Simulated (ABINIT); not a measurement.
# Mo (Im-3m): phonons and their coupling to the electrons, part 2 of 5

Aim: phonons of metallic Mo (Im-3m) and how strongly they couple to the electrons.

ABINIT 10.8.3; DFT PBEsol, scalar-relativistic, plane waves, PseudoDojo norm-conserving pseudopotentials.

So far. Step 3 (Relaxation): The volume changes by -1.5 % in this run and stands -1.5 % from the first cell. Step 4 (Self-consistent run for the response): The cell stands at -0.59 GPa: the relaxation ran with a smoothed and higher cutoff, and the difference is a stress of the finite basis. The relaxed cell has a = 3.131 Å (conventional setting).

### Step 5. Zone-centre response

At q = 0 one unit cell holds all displacements. The response is solved for single atoms along the cell's directions, and symmetry skips those that follow from others. The crystal is treated as a metal, which screens a static field, so no field response is asked.

dfpt_gamma.abi reads:

```

# common to the responses
getwfk_filepath "gso_WFK"
kptopt 2
nqpt 1
qpt 0.0 0.0 0.0
asr 0
chneut 0

# displacements
rfphon 1
rfatpol 1 1
rfdir 1 1 1
tolvrs 1.0d-10
prtwf 0
prtpot 1

# basis, mesh and filling
ecut 36.0
ngkpt 12 12 12
nshiftk 1
shiftk 0.0 0.0 0.0
istwfk *1
occopt 7
tsmear 0.01
nband 13
nstep 100
diemac 1000000.0
prtebands 0
prtgsr 0

# cell and atoms
acell 3*1.0 Angstrom
rprim 
    -1.565281039 1.565281039 1.565281039
    1.565281039 -1.565281039 1.565281039
    1.565281039 1.565281039 -1.565281039
ntypat 1
znucl 42
natom 1
typat 1
xred 
    0.0 0.0 0.0
pp_dirpath "./pseudo"
pseudos "Mo.upf"
```

Command:

```sh
$ OMP_NUM_THREADS=1 mpirun -n 4 abinit dfpt_gamma.abi > dfpt_gamma.log
```

Numbers of over 12 decimals in the logs are rounded to 6 here.

dfpt_gamma.abo, the main output file:

```text
[banners, grids, parts of the stress and lines that vanish by symmetry left out]
- input  file    -> dfpt_gamma.abi
- output file    -> dfpt_gamma.abo
- root for input  files -> dfpt_gammai
- root for output files -> dfpt_gammao

 Symmetries : space group Im -3 m (#229); Bravais cI (body-center cubic)
================================================================================
 Values of the parameters that define the memory need of the present run (RF).
     intxc =       0      iscf =       7    lmnmax =       6     lnmax =       6
     mgfft =      30  mpssoang =       3    mqgrid =    3001     natom =       1
  nloc_mem =       1    nspden =       1   nspinor =       1    nsppol =       1
      nsym =      48    n1xccc =    2501    ntypat =       1    occopt =       7
   xclevel =       2
-    mband =          13        mffmem =           1         mkmem =         217
-   mkqmem =         217        mk1mem =         217           mpw =        1088
      nfft =       27000          nkpt =         868
- my_mband =          13
================================================================================
================================================================================

--------------------------------------------------------------------------------
------------- Echo of variables that govern the present computation ------------
--------------------------------------------------------------------------------
-
- outvars: echo of selected default values
-   iomode0 =  0 , fftalg0 =312 , wfoptalg0 =  0
-
- outvars: echo of global parameters not present in the input file
-  max_nthreads =    1
-
 -outvars: echo values of preprocessed input variables --------
            acell      1.8897261259E+00  1.8897261259E+00  1.8897261259E+00 Bohr
              amu      9.59400000E+01
              asr           0
           chneut           0
             ecut      3.60000000E+01 Hartree
-          fftalg         312
           istwfk        1    0    0    0    0    0    1    0    0    0
                         0    0    0    0    0    0    0    0    0    0
                         0    0    0    0    0    0    0    0    0    0
                         0    0    0    0    0    0    0    0    0    0
                         0    0    0    0    0    0    0    0    0    0
                       outvar_i_n : Printing only first  50 k-points.
              ixc     -116133
              kpt      0.00000000E+00  0.00000000E+00  0.00000000E+00
                       8.33333333E-02  0.00000000E+00  0.00000000E+00
                       1.66666667E-01  0.00000000E+00  0.00000000E+00
                       2.50000000E-01  0.00000000E+00  0.00000000E+00
                       [...]
                       outvar_i_n : Printing only first  50 k-points.
           kptopt           2
         kptrlatt       12    0    0      0   12    0      0    0   12
          kptrlen      6.14798877E+01
P           mkmem         217
P          mkqmem         217
P          mk1mem         217
            natom           1
            nband          13
           nbdbuf           2
            ngfft          30      30      30
             nkpt         868
             nqpt           1
            nstep         100
             nsym          48
           ntypat           1
              occ      2.000000  2.000000  2.000000  2.000000  2.000000  2.000000
                       2.000000  0.000000  0.000000  0.000000  0.000000  0.000000
                       0.000000
                       2.000000  2.000000  2.000000  2.000000  2.000000  2.000000
                       [...]
                       prtocc : prtvol=0, do not print more k-points.
           occopt           7
        optdriver           1
        prtebands           0
           prtgsr           0
           prtpot           1
            prtwf           0
           rfphon           1
            rprim     -1.5652810390E+00  1.5652810390E+00  1.5652810390E+00
                       1.5652810390E+00 -1.5652810390E+00  1.5652810390E+00
                       1.5652810390E+00  1.5652810390E+00 -1.5652810390E+00
          spgroup         229
           symrel      1  0  0   0  1  0   0  0  1      -1  0  0   0 -1  0   0  0 -1
                      -1 -1 -1   0  0  1   0  1  0       1  1  1   0  0 -1   0 -1  0
                       0  1  0   1  0  0  -1 -1 -1       0 -1  0  -1  0  0   1  1  1
                       0  0  1  -1 -1 -1   1  0  0       0  0 -1   1  1  1  -1  0  0
                       [...]
           tolvrs      1.00000000E-10
            typat      1
              wtk        0.00058    0.00116    0.00116    0.00116    0.00116    0.00116
                         0.00058    0.00116    0.00116    0.00116    0.00116    0.00116
                         0.00116    0.00116    0.00116    0.00116    0.00116    0.00116
                         0.00116    0.00116    0.00116    0.00116    0.00116    0.00116
                       [...]
                       outvars : Printing only first  50 k-points.
            znucl       42.00000

================================================================================

 chkinp: Checking input parameters for consistency.

================================================================================
== DATASET  1 ==================================================================
-   mpi_nproc: 4, omp_nthreads: 1 (-1 if OMP is not activated)

--- !DatasetInfo
iteration_state: {dtset: 1, }
dimensions: {natom: 1, nkpt: 868, mband: 13, nsppol: 1, nspinor: 1, nspden: 1, mpw: 1088, }
cutoff_energies: {ecut:  36.0, pawecutdg:  -1.0, }
electrons: {nelect:   1.40000000E+01, charge:   0.00000000E+00, occopt:   7.00000000E+00, tsmear:   1.00000000E-02, }
meta: {optdriver: 1, rfphon: 1, }
...

 mkfilename: getwfk from: gso_WFK

 Real(R)+Recip(G) space primitive vectors, cartesian coordinates (Bohr,Bohr^-1):
 R(1)= -2.9579525  2.9579525  2.9579525  G(1)=  0.0000000  0.1690358  0.1690358
 R(2)=  2.9579525 -2.9579525  2.9579525  G(2)=  0.1690358  0.0000000  0.1690358
 R(3)=  2.9579525  2.9579525 -2.9579525  G(3)=  0.1690358  0.1690358  0.0000000
 Unit cell volume ucvol=  1.0352222E+02 bohr^3
 Angles (23,13,12)=  1.09471221E+02  1.09471221E+02  1.09471221E+02 degrees
 setup1 : take into account q-point for computing boxcut.

 getcut: wavevector=  0.0000  0.0000  0.0000  ngfft=  30  30  30
         ecut(hartree)=     36.000   => boxcut(ratio)=   2.16797

--- Pseudopotential description ------------------------------------------------
- pspini: atom type   1  psp file is ./pseudo/Mo.upf

   2.23298431E+02                                ecore*ucvol(ha*bohr**3)
--------------------------------------------------------------------------------

 ==>  initialize data related to q vector <==

 The list of irreducible perturbations for this q vector is:
    1)    idir= 1    ipert=   1

================================================================================

 The perturbation idir=   2  ipert=   1 is
 symmetric of a previously calculated perturbation.
 So, its SCF calculation is not needed.

 The perturbation idir=   3  ipert=   1 is
 symmetric of a previously calculated perturbation.
 So, its SCF calculation is not needed.

--------------------------------------------------------------------------------
 Perturbation wavevector (in red.coord.)   0.000000  0.000000  0.000000
 Perturbation : displacement of atom   1   along direction   1
 Found     6 symmetries that leave the perturbation invariant.
 symkpt : the number of k-points, thanks to the symmetries,
 is reduced to   189 .

--------------------------------------------------------------------------------

--------------------------------------------------------------------------------

 dfpt_looppert : total number of electrons, from k and k+q
  fully or partially occupied states are    1.400000E+01 and    1.400000E+01.
 Initialisation of the first-order wave-functions :
  ireadwf=   0

--- !BeginCycle
iteration_state: {dtset: 1, }
solver: {iscf: 7, nstep: 100, nline: 4, wfoptalg: 0, }
tolerances: {tolvrs: 1.00E-10, }
...

     iter   2DEtotal(Ha)        deltaE(Ha) residm    vres2
-ETOT  1  0.621835     -1.819E+03 6.328E+00 8.615E+02
 ETOT  2  1.84257233722107E-02 -6.034E-01 4.392E-02 3.124E+01
 ETOT  3  1.14884104362289E-03 -1.728E-02 3.581E-04 1.970E+00
 ETOT  4  2.59386268616879E-04 -8.895E-04 2.576E-05 1.246E-03
 ETOT  5  2.58705758078293E-04 -6.805E-07 1.323E-05 3.085E-06
 ETOT  6  2.58704818570266E-04 -9.395E-10 1.172E-06 4.450E-09
 ETOT  7  2.58704811521682E-04 -7.049E-12 6.395E-07 5.564E-11

 At SCF step    7       vres2   =  5.56E-11 < tolvrs=  1.00E-10 =>converged.
================================================================================

 ----iterations are completed or convergence reached----

 Mean square residual over all n,k,spin=   31.027E-11; max=  63.952E-08

 Thirteen components of 2nd-order total energy (hartree) are
 1,2,3: 0th-order hamiltonian combined with 1st-order wavefunctions
     kin0=   1.48692441E+03 eigvalue=   4.22072687E+01  local=  -1.15150804E+03
 4,5,6: 1st-order hamiltonian combined with 1st and 0th-order wfs
 loc psp =  -1.72175874E+03  Hartree=   4.23710051E+02     xc=  -1.04486425E+02
 note that "loc psp" includes a xc core correction that could be resolved
 7,8,9: eventually, occupation + non-local contributions
    edocc=   2.38630122E+02     enl0=   8.84458420E+02   enl1=  -1.91811287E+03
 1-9 gives the relaxation energy (to be shifted if some occ is /=2.0)
   erelax=  -1.81993580E+03
 10,11,12 Non-relaxation  contributions : frozen-wavefunctions and Ewald
 fr.local=   8.75970907E+02 fr.nonlo=   9.59057211E+02  Ewald=   0.00000000E+00
 13,14 Frozen wf xc core corrections (1) and (2)
 frxc 1  =  -5.59161742E+01  frxc 2 =   4.08241184E+01
 Resulting in :
 2DEtotal=    0.2587048117E-03 Ha. Also 2DEtotal=    0.703971655620E-02 eV
    (2DErelax=   -1.8199358044E+03 Ha. 2DEnonrelax=    1.8199360631E+03 Ha)
    (  non-var. 2DEtotal :    2.5787680618E-04 Ha)

================================================================================

 ---- first-order wavefunction calculations are completed ----

 ==> Compute Derivative Database <==

  2nd-order matrix (non-cartesian coordinates, masses not included,
   asr not included )
     j1       j2             matrix element
  dir pert dir pert     real part     imaginary part

   1    1   1    1         0.0002578695         0.0000000000
   1    1   2    1        -0.0000859565         0.0000000000
   1    1   3    1        -0.0000859565         0.0000000000
   1    1   2    3         0.0000000000         0.0000000000
   1    1   3    3         0.0000000000         0.0000000000

   2    1   1    1        -0.0000859565         0.0000000000
   2    1   2    1         0.0002578695         0.0000000000
   2    1   3    1        -0.0000859565         0.0000000000
   2    1   1    3         0.0000000000         0.0000000000
   2    1   3    3         0.0000000000         0.0000000000

   3    1   1    1        -0.0000859565         0.0000000000
   3    1   2    1        -0.0000859565         0.0000000000
   3    1   3    1         0.0002578695         0.0000000000
   3    1   1    3         0.0000000000         0.0000000000
   3    1   2    3         0.0000000000         0.0000000000

   1    3   2    1         0.0000000000         0.0000000000
   1    3   3    1         0.0000000000         0.0000000000

   2    3   1    1         0.0000000000         0.0000000000
   2    3   3    1         0.0000000000         0.0000000000

   3    3   1    1         0.0000000000         0.0000000000
   3    3   2    1         0.0000000000         0.0000000000

  Dynamical matrix, in cartesian coordinates,
   if specified in the inputs, asr has been imposed
     j1       j2             matrix element
  dir pert dir pert     real part    imaginary part

   1    1   1    1         0.0000098242         0.0000000000
   1    1   2    1         0.0000000000         0.0000000000
   1    1   3    1         0.0000000000         0.0000000000

   2    1   1    1         0.0000000000         0.0000000000
   2    1   2    1         0.0000098242         0.0000000000
   2    1   3    1         0.0000000000         0.0000000000

   3    1   1    1         0.0000000000         0.0000000000
   3    1   2    1         0.0000000000         0.0000000000
   3    1   3    1         0.0000098242         0.0000000000

  Phonon wavevector (reduced coordinates) :  0.00000  0.00000  0.00000
 Phonon energies in Hartree :
   7.494943E-06  7.494943E-06  7.494943E-06
 Phonon frequencies in cm-1    :
-  1.644950E+00  1.644950E+00  1.644950E+00

== END DATASET(S) ==============================================================
================================================================================

 -outvars: echo values of variables after computation
            acell      1.8897261259E+00  1.8897261259E+00  1.8897261259E+00 Bohr
           etotal      2.5870481152E-04
            fcart      0.0000000000E+00  0.0000000000E+00  0.0000000000E+00
           strten      0.0000000000E+00  0.0000000000E+00  0.0000000000E+00
================================================================================
```

Elapsed: 14 s, on 4 MPI ranks of Intel Xeon Platinum 8488C (Sapphire Rapids), shared host; 56 s of CPU time.

With one atom there are acoustic modes alone, which should vanish; they come out at 1.64 cm⁻¹ in size, the error that the sum rule removes later.

### Step 6. Linear response on the mesh

Linear response treats each wavevector of the 4×4×4 mesh in the unit cell; the first-order potentials are kept for the electron-phonon matrix elements.

dfpt_q.abi reads:

```
ndtset 7

# wavevectors
qpt1 0.25 0.0 0.0
qpt2 0.5 0.0 0.0
qpt3 0.25 0.25 0.0
qpt4 0.25 0.25 0.25
qpt5 -0.25 0.25 0.25
qpt6 0.5 0.5 0.25
qpt7 0.5 0.5 0.5

# displacements
getwfk_filepath "gso_WFK"
getwfq_filepath "gso_WFK"
kptopt 3
nqpt 1
rfphon 1
rfatpol 1 1
rfdir 1 1 1
tolvrs 1.0d-10
prtwf 0
prtpot 1

# basis, mesh and filling
ecut 36.0
ngkpt 12 12 12
nshiftk 1
shiftk 0.0 0.0 0.0
istwfk *1
occopt 7
tsmear 0.01
nband 13
nstep 100
diemac 1000000.0
prtebands 0
prtgsr 0

# cell and atoms
acell 3*1.0 Angstrom
rprim 
    -1.565281039 1.565281039 1.565281039
    1.565281039 -1.565281039 1.565281039
    1.565281039 1.565281039 -1.565281039
ntypat 1
znucl 42
natom 1
typat 1
xred 
    0.0 0.0 0.0
pp_dirpath "./pseudo"
pseudos "Mo.upf"
```

Command:

```sh
$ OMP_NUM_THREADS=1 mpirun -n 4 abinit dfpt_q.abi > dfpt_q.log
```

dfpt_q.abo, the main output file:

```text
[banners, grids, parts of the stress and lines that vanish by symmetry left out]
- input  file    -> dfpt_q.abi
- output file    -> dfpt_q.abo
- root for input  files -> dfpt_qi
[...]
DATASET    1 : space group Im -3 m (#229); Bravais cI (body-center cubic)
[...]
nfft =       27000          nkpt =        1728
[...]
DATASET    2 : space group Im -3 m (#229); Bravais cI (body-center cubic)
[...]
nfft =       27000          nkpt =        1728
[...]
DATASET    3 : space group Im -3 m (#229); Bravais cI (body-center cubic)
[...]
nfft =       27000          nkpt =        1728
[...]
DATASET    4 : space group Im -3 m (#229); Bravais cI (body-center cubic)
[...]
nfft =       27000          nkpt =        1728
[...]
DATASET    5 : space group Im -3 m (#229); Bravais cI (body-center cubic)
[...]
nfft =       27000          nkpt =        1728
[...]
DATASET    6 : space group Im -3 m (#229); Bravais cI (body-center cubic)
[...]
nfft =       27000          nkpt =        1728
[...]
DATASET    7 : space group Im -3 m (#229); Bravais cI (body-center cubic)
[...]
nfft =       27000          nkpt =        1728
[...]
== DATASET  1 ==================================================================
[...]
cutoff_energies: {ecut:  36.0, pawecutdg:  -1.0, }
[...]
Perturbation : displacement of atom   1   along direction   1
[...]
-ETOT  1   17.539448816427     -2.203E+03 6.552E+00 3.107E+05
 ETOT  2   84.624321061035      6.708E+01 7.997E-01 1.745E+06
 ETOT  3   3.187267     -8.144E+01 1.904E-01 3.203E+03
 ETOT  4   3.030625     -1.566E-01 7.409E-03 2.613E+00
 ETOT  5   3.030375     -2.502E-04 7.165E-04 3.594E-01
[...]
At SCF step   12       vres2   =  1.24E-13 < tolvrs=  1.00E-10 =>converged.
[...]
Perturbation : displacement of atom   1   along direction   2
[...]
-ETOT  1   2.243656     -1.834E+03 6.189E+00 8.443E+02
[...]
At SCF step   12       vres2   =  3.24E-14 < tolvrs=  1.00E-10 =>converged.
[...]
Phonon wavevector (reduced coordinates) :  0.25000  0.00000  0.00000
 Phonon energies in Hartree :
[...]
Phonon frequencies in cm-1    :
-  1.175321E+02  1.364155E+02  2.019625E+02
[...]
== DATASET  2 ==================================================================
[...]
cutoff_energies: {ecut:  36.0, pawecutdg:  -1.0, }
[...]
Perturbation : displacement of atom   1   along direction   1
[...]
-ETOT  1   7.083013     -2.197E+03 6.312E+00 8.194E+03
[...]
At SCF step   11       vres2   =  1.38E-11 < tolvrs=  1.00E-10 =>converged.
[...]
Perturbation : displacement of atom   1   along direction   2
[...]
-ETOT  1   4.029431     -1.848E+03 6.218E+00 7.771E+02
[...]
At SCF step    9       vres2   =  3.60E-12 < tolvrs=  1.00E-10 =>converged.
[...]
Phonon wavevector (reduced coordinates) :  0.50000  0.00000  0.00000
 Phonon energies in Hartree :
[...]
Phonon frequencies in cm-1    :
-  1.580784E+02  2.036457E+02  2.746371E+02
[...]
== DATASET  3 ==================================================================
[...]
cutoff_energies: {ecut:  36.0, pawecutdg:  -1.0, }
[...]
Perturbation : displacement of atom   1   along direction   1
[...]
-ETOT  1   6.013208     -2.009E+03 6.598E+00 8.166E+03
[...]
Perturbation : displacement of atom   1   along direction   3
[...]
-ETOT  1   4.255146     -1.848E+03 6.276E+00 9.847E+02
[...]
Phonon wavevector (reduced coordinates) :  0.25000  0.25000  0.00000
 Phonon energies in Hartree :
[...]
Phonon frequencies in cm-1    :
-  1.918431E+02  2.054107E+02  2.444657E+02
[...]
== DATASET  4 ==================================================================
[...]
cutoff_energies: {ecut:  36.0, pawecutdg:  -1.0, }
[...]
Perturbation : displacement of atom   1   along direction   1
[...]
-ETOT  1   5.141090     -2.023E+03 6.634E+00 8.757E+02
[...]
Phonon wavevector (reduced coordinates) :  0.25000  0.25000  0.25000
 Phonon energies in Hartree :
[...]
Phonon frequencies in cm-1    :
-  2.182318E+02  2.182318E+02  2.182318E+02
[...]
== DATASET  5 ==================================================================
[...]
cutoff_energies: {ecut:  36.0, pawecutdg:  -1.0, }
[...]
Perturbation : displacement of atom   1   along direction   1
[...]
-ETOT  1   7.413477     -2.021E+03 6.449E+00 3.525E+04
[...]
Phonon wavevector (reduced coordinates) : -0.25000  0.25000  0.25000
 Phonon energies in Hartree :
[...]
Phonon frequencies in cm-1    :
-  1.512174E+02  1.512174E+02  2.468317E+02
[...]
== DATASET  6 ==================================================================
[...]
cutoff_energies: {ecut:  36.0, pawecutdg:  -1.0, }
[...]
Perturbation : displacement of atom   1   along direction   1
[...]
-ETOT  1   5.703413     -2.100E+03 6.264E+00 2.759E+03
[...]
Perturbation : displacement of atom   1   along direction   3
[...]
-ETOT  1   5.778127     -1.945E+03 1.402E+01 4.036E+03
[...]
At SCF step   11       vres2   =  6.07E-11 < tolvrs=  1.00E-10 =>converged.
[...]
Phonon wavevector (reduced coordinates) :  0.50000  0.50000  0.25000
 Phonon energies in Hartree :
[...]
Phonon frequencies in cm-1    :
-  1.831354E+02  2.265419E+02  2.448624E+02
[...]
== DATASET  7 ==================================================================
[...]
cutoff_energies: {ecut:  36.0, pawecutdg:  -1.0, }
[...]
Perturbation : displacement of atom   1   along direction   1
[...]
-ETOT  1   4.213496     -2.024E+03 6.084E+00 2.089E+02
[...]
ETOT  9   3.793749      2.274E-13 6.971E-07 3.860E-09
 ETOT 10   3.793749     -1.364E-11 2.908E-07 1.619E-11
 At SCF step   10       vres2   =  1.62E-11 < tolvrs=  1.00E-10 =>converged.
[...]
Phonon wavevector (reduced coordinates) :  0.50000  0.50000  0.50000
 Phonon energies in Hartree :
[...]
Phonon frequencies in cm-1    :
-  1.995202E+02  1.995202E+02  1.995202E+02
[...]
fcart7     0.0000000000E+00  0.0000000000E+00  0.0000000000E+00
       
================================================================================
```

Run time: 23 min. Hardware: 4 MPI ranks; 1.5 h of CPU time.

Read from the output:

```
lowest mode on the q mesh (acoustic ones at the zone centre apart) : 117.5 cm⁻¹
```

Frequencies (cm⁻¹) before the sum rule at the irreducible wavevectors but Γ, which is solved apart; negative means imaginary. Frequencies by wavevector:

| q (fractions) | star | mode 1 | mode 2 | mode 3 |
| --- | --- | --- | --- | --- |
| 0.25 0 0 | 12 | 117.5 | 136.4 | 202 |
| 0.5 0 0 | 6 | 158.1 | 203.7 | 274.6 |
| 0.25 0.25 0 | 24 | 191.8 | 205.4 | 244.5 |
| 0.25 0.25 0.25 | 2 | 218.2 | 218.2 | 218.2 |
| -0.25 0.25 0.25 | 6 | 151.2 | 151.2 | 246.8 |
| 0.5 0.5 0.25 | 12 | 183.1 | 226.5 | 244.9 |
| 0.5 0.5 0.5 | 1 | 199.5 | 199.5 | 199.5 |

[end of part 2 of 5]

[Host names and launcher messages were left out of these logs when they were recorded.]

[Logs are printed without paths, hosts, clocks, repeated set-up lines and the standing remarks that a program may print on its own settings, such as how far it seeks lower states.]

[Hosts, paths, dates, database ids (printed as entryN), source tags and the programs' standing remarks are cut or masked in the printed files.]
